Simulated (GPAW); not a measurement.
## GdS: exchange couplings by hand from total energies

Aim: get Heisenberg couplings of GdS from the energies of collinear orders, with pencil and paper, and test them on an order left out of the fit.

Program: GPAW 26.7.0. Level of theory: PBE with U = 6 eV on Gd f; plane waves with GPAW's PAW setups, scalar-relativistic. Results are calculated unless marked as measured.

### 1. The starting structure

Symmetry: Fm-3m, No. 225, cubic system. The conventional cell has a = 5.591 Å, b = 5.591 Å, c = 5.591 Å, α = 90.00°, β = 90.00°, γ = 90.00°. Nearest to Gd lie 6 S at 2.80 Å. S has 6 Gd at 2.80 Å nearest. Farther neighbours and most contacts between anions are not listed.

The cell comes from a database of computed structures and need not be the stable phase.

### 2. The parallel order

All energies count from this run. A Hubbard term is added for the open shell, at a value in common use.

File order1.py:

```python
import json
import numpy as np
from ase import Atoms
from ase.parallel import paropen, parprint
from gpaw import GPAW

atoms = Atoms(['Gd', 'S'],
    cell=[[0.0, 2.7955984, 2.7955984],
         [2.7955984, 0.0, 2.7955984],
         [2.7955984, 2.7955984, 0.0]],
    scaled_positions=[[0.0, 0.0, 0.0],
         [0.5, 0.5, 0.5]],
    pbc=True,
    magmoms=[7.0, 0.0])
atoms.calc = GPAW(mode={'name': 'pw', 'ecut': 700},
    xc='PBE',
    kpts={'size': (8, 8, 8), 'gamma': True},
    occupations={'name': 'fermi-dirac', 'width': 0.05},
    convergence={'density': 1e-05, 'energy': 1e-05},
    maxiter=200,
    setups={'Gd': ':f,6.0'},
    symmetry={'tolerance': 1e-4},
    txt='order1.txt')
e = atoms.get_potential_energy(force_consistent=True)
res = {'free_energy': e, 'energy_sigma0': atoms.get_potential_energy(), 'fermi_energy': atoms.calc.get_fermi_level()}
res['moments'] = atoms.get_magnetic_moments().tolist()
res['total'] = atoms.get_magnetic_moment()
parprint('site moments (muB):', np.round(res['moments'], 3))
parprint(f"total moment: {res['total']:.3f} muB")
parprint(f'free energy: {e:.6f} eV')
atoms.calc.write('order1.gpw')
with paropen('results.json', 'w') as f:
    json.dump(res, f)
```

Run with:

```sh
$ OMP_NUM_THREADS=1 mpirun -n 4 gpaw python order1.py > order1.log
```

The program printed:

```text
site moments (muB): [ 6.985 -0.031]
total moment: 7.212 muB
free energy: -21.747568 eV

--- order1.txt ---
Input parameters:
  mode=PW(ecut=700),
  convergence={'density': 1e-05, 'energy': 1e-05},
  kpts=MonkhorstPack(size=(8, 8, 8), gamma=True),
  maxiter=200,
  occupations=Occupations(name='fermi-dirac', width=0.05),
  setups={'Gd': ':f,6.0'},
  symmetry=Symmetry(tolerance=0.0001),
  xc=XC(name='PBE')

[...]
|          8 |         2.388 |     1.000 |        11.151 |     0.005 |
[...]
|         18 |        11.356 |     0.000 |        14.011 |     0.000 |
|         19 |        11.356 |     0.000 |        14.011 |     0.000 |
|         20 |        11.729 |     0.000 |        14.011 |     0.000 |
|        ... |               |           |               |           |
|         22 |        23.538 |     0.000 |        24.279 |     0.000 |

No gap
No difference between direct/indirect transitions

[key lines of the parts left out:]
Free energy:     -21.747568
Converged in 13 steps
dipole moment: (-31.222358, -31.222358, -31.222358)  # |e|*Ang
Fermi level: 10.889
```

Wall time 17 s (4 MPI ranks of Intel Xeon 6975P-C (Granite Rapids), shared host); peak memory 0.88 GiB.

Spin moment in the augmentation sphere by atom:

| atom | spin moment in the augmentation sphere (μB) |
| --- | --- |
| Gd1 | 6.98 |
| S2 | -0.03 |

This step gave:

* magnetization: 7.212 μB
* final state: ferromagnetic

After 13 cycles the largest moment stands at 6.98 μB.

### 3. The orders used for the fit

The other orders were run with the same settings, on meshes that hold the same points. Free energies (smearing 0.05 eV, its entropy term included) are divided by the number of Gd atoms; q is in fractions of the reciprocal vectors of the first run's cell.

| order | atoms | mesh | free energy (eV) | eV per Gd | largest moment (μB) |
| --- | --- | --- | --- | --- | --- |
| F + | 2 | 8×8×8 | -21.7476 | -21.7476 | 6.98 |
| AF q=(0,0,1/2) +- | 4 | 8×8×4 | -43.5415 | -21.7707 | 7.00 |

### 4. Counting neighbours

With E = −Σ J e_i·e_j over ordered pairs of unit vectors, turning a neighbour from parallel to opposed costs 2J a Gd atom. So an order lies 2 Σ n J over the parallel one, n being the opposed neighbours in each shell.

| shell | distance (Å) | neighbours | opposed in AF q=(0,0,1/2) +- | opposed in AF q=(0,1/2,1/2) +- |
| --- | --- | --- | --- | --- |
| J1 | 3.95 | 12 | 6 | 8 |
| J2 | 5.59 | 6 | 6 | 0 |

Only J1 is kept.

### 5. Solving

```
2 × 6 × J1 = -23.17 meV    (AF q=(0,0,1/2) +-)
J1 = -1.93 meV
```

### 6. The test

The couplings now give the orders that were left out:

```
2 × 8 × (-1.93) = -30.88 meV    (AF q=(0,1/2,1/2) +-)
```

The runs themselves:

| order | atoms | mesh | free energy (eV) | eV per Gd | largest moment (μB) | over the parallel order (meV) | foretold (meV) |
| --- | --- | --- | --- | --- | --- | --- | --- |
| AF q=(0,1/2,1/2) +- | 4 | 8×4×8 | -43.5036 | -21.7518 | 6.97 | -4.21 | -30.88 |

### 7. One more shell

The miss asks for the next shell, which takes one more order into the fit and leaves none for a test.

```
2 × 6 × J1 + 2 × 6 × J2 = -23.17 meV    (AF q=(0,0,1/2) +-)
2 × 8 × J1 = -4.21 meV    (AF q=(0,1/2,1/2) +-)
J1 = -0.26 meV
J2 = -1.67 meV
```

### 8. Outcome

```yaml
j1_gd_gd_at_3p95_a: -1.93 meV
largest_miss_on_the_orders_left_out: 27 meV
j1_with_2_shells: -0.26 meV
j2_with_2_shells: -1.67 meV
```

What this shows: The model misses the order left out by 27 meV, 115 % of the span of the orders, so it fails: these couplings alone don't describe the crystal. With the next shell added the couplings are J1 = -0.26 and J2 = -1.67 meV, untested. The first dropped shell that the test feels is J2 at 5.59 Å. The site moments spread by 0.40 % over the orders. In a metal couplings reach far, and the mesh was not tested. The couplings are effective ones: further shells with opposed neighbours are folded into them or show in the miss. No mean-field temperature is given: it needs a model that holds, an unfrustrated order and couplings in all three dimensions. The f shell is half filled, so the spin-only picture is fair.

[Logs and program files are shortened in this print: banners, set-up blocks, solver, clock and traceback lines can be left out without a mark of their own.]

[Logs are printed without paths, hosts, clocks, repeated set-up lines and the standing remarks that a program may print on its own settings, such as how far it seeks lower states.]

[Hosts, paths, dates, database ids (printed as entryN), source tags and the programs' standing remarks are cut or masked in the printed files.]

[Where a cell is said to come from a database of computed structures, the database is the Materials Project.]
